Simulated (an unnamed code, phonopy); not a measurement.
## Cu (Copper): B_T against temperature, fitted and tested on a withheld row

System: Cu (Copper), 1 Cu in the cell, space group Fm-3m. Cell as run: a = 2.488, b = 2.488, c = 2.488 Å, angles 60.0, 60.0, 60.0°, 1 atoms. From the study “Quasi-harmonic thermodynamics of Cu (Copper, Fm-3m)”.

Method: DFT LDA, scalar-relativistic, plane waves, PAW (unnamed code). The q-mesh is coarse, and the expansion can converge slowly with it. C_P at room temperature is 97 % of the classical 3R an atom; C_V is 95 %, and the rest is expansion work. In this metal the study includes the electrons' free energy, which adds a term that grows with temperature, so the heat capacities need not level off at 3R.

Phonopy-qha, vinet fit of F(V) at each temperature.

Results; the value marked ? is withheld:

| temperature (K) | B_T (GPa) |
| --- | --- |
| 100 | 183.93 |
| 150 | 182.14 |
| 200 | 180.19 |
| 250 | 178.16 |
| 300 | 176.09 |
| 350 | ? |
| 400 | 171.84 |
| 450 | 169.66 |
| 500 | 167.46 |
| 550 | 165.24 |
| 600 | 162.98 |
| 650 | 160.69 |
| 700 | 158.38 |
| 750 | 156.04 |
| 800 | 153.67 |
| 850 | 151.27 |
| 900 | 148.84 |
| 950 | 146.38 |
| 1000 | 143.89 |
| 1050 | 141.37 |
| 1100 | 138.82 |
| 1150 | 136.23 |

Q: Choose a law, fit it, and give the withheld B_T (temperature = 350 K).

**Law.** Once most modes are excited, both the growth of the volume and the vibrations' own part of the curvature go almost in proportion to T, so B_T is close to a straight line. Only rows from 300 K up are used. In symbols, B_T = c0 + c1 τ, τ = T/100 K, with B_T in GPa.

**Fit.** Least squares on 17 rows: the means are 7.47059 for τ and 155.815 for the value; the sums about the means are Sxx = 106.235 and Sxy = -499.648. So c1 = Sxy/Sxx = -4.7032 and c0 = 155.815 − c1 × 7.47059 = 190.951.

| temperature (K) | τ | computed | fit | computed − fit |
| --- | --- | --- | --- | --- |
| 300 | 3 | 176.09 | 176.841 | -0.751 |
| 400 | 4 | 171.84 | 172.138 | -0.298 |
| 450 | 4.5 | 169.66 | 169.787 | -0.127 |
| 500 | 5 | 167.46 | 167.435 | 0.025 |
| 550 | 5.5 | 165.24 | 165.083 | 0.157 |
| 600 | 6 | 162.98 | 162.732 | 0.248 |
| 650 | 6.5 | 160.69 | 160.380 | 0.310 |
| 700 | 7 | 158.38 | 158.029 | 0.351 |
| 750 | 7.5 | 156.04 | 155.677 | 0.363 |
| 800 | 8 | 153.67 | 153.325 | 0.345 |
| 850 | 8.5 | 151.27 | 150.974 | 0.296 |
| 900 | 9 | 148.84 | 148.622 | 0.218 |
| 950 | 9.5 | 146.38 | 146.271 | 0.109 |
| 1000 | 10 | 143.89 | 143.919 | -0.029 |
| 1050 | 10.5 | 141.37 | 141.567 | -0.197 |
| 1100 | 11 | 138.82 | 139.216 | -0.396 |
| 1150 | 11.5 | 136.23 | 136.864 | -0.634 |

The modulus falls by 4.7 GPa for each 100 K, 2.7 % of its value at 300 K.

**Prediction.** At temperature = 350 K, τ = 3.5, so the law predicts 174.490 GPa. The computed value is 173.98 GPa, 0.510 below the prediction (0.3 % of it). The row lies between fitted rows, so this is an interpolation. The miss is 1.5 times the rms residual of the fit, 0.341.

Measured cost of this study's runs, whether or not they are used above (unnamed code, LDA, Cu, 1 atom), all on 8 threads of Arm Neoverse V1, shared host:

| run | k-mesh | cutoff | q-mesh | wall time |
| --- | --- | --- | --- | --- |
| SCF | 8×8×8 | 420 eV | – | 0.79 s |
| cell relaxation | 10×10×10 | 420 eV | – | 0.91 s |
| cell relaxation | 20×20×20 | 420 eV | – | 1.5 s |
| cell relaxation | 24×24×24 | 420 eV | – | 2 s |
| DFPT phonons and thermal expansion | 24×24×24 | 487.2 eV | 3×3×3 | 8.1 min |

[Hosts, paths, dates, database ids (printed as entryN), source tags and the programs' standing remarks are cut or masked in the printed files.]

[A step with changed settings may run another functional than the one named; its input shows which.]

[Pressures of single members of a volume series are the stress at the run's cutoff; with an incomplete basis they can lie off −dE/dV of the same runs, and they are not shown converged.]
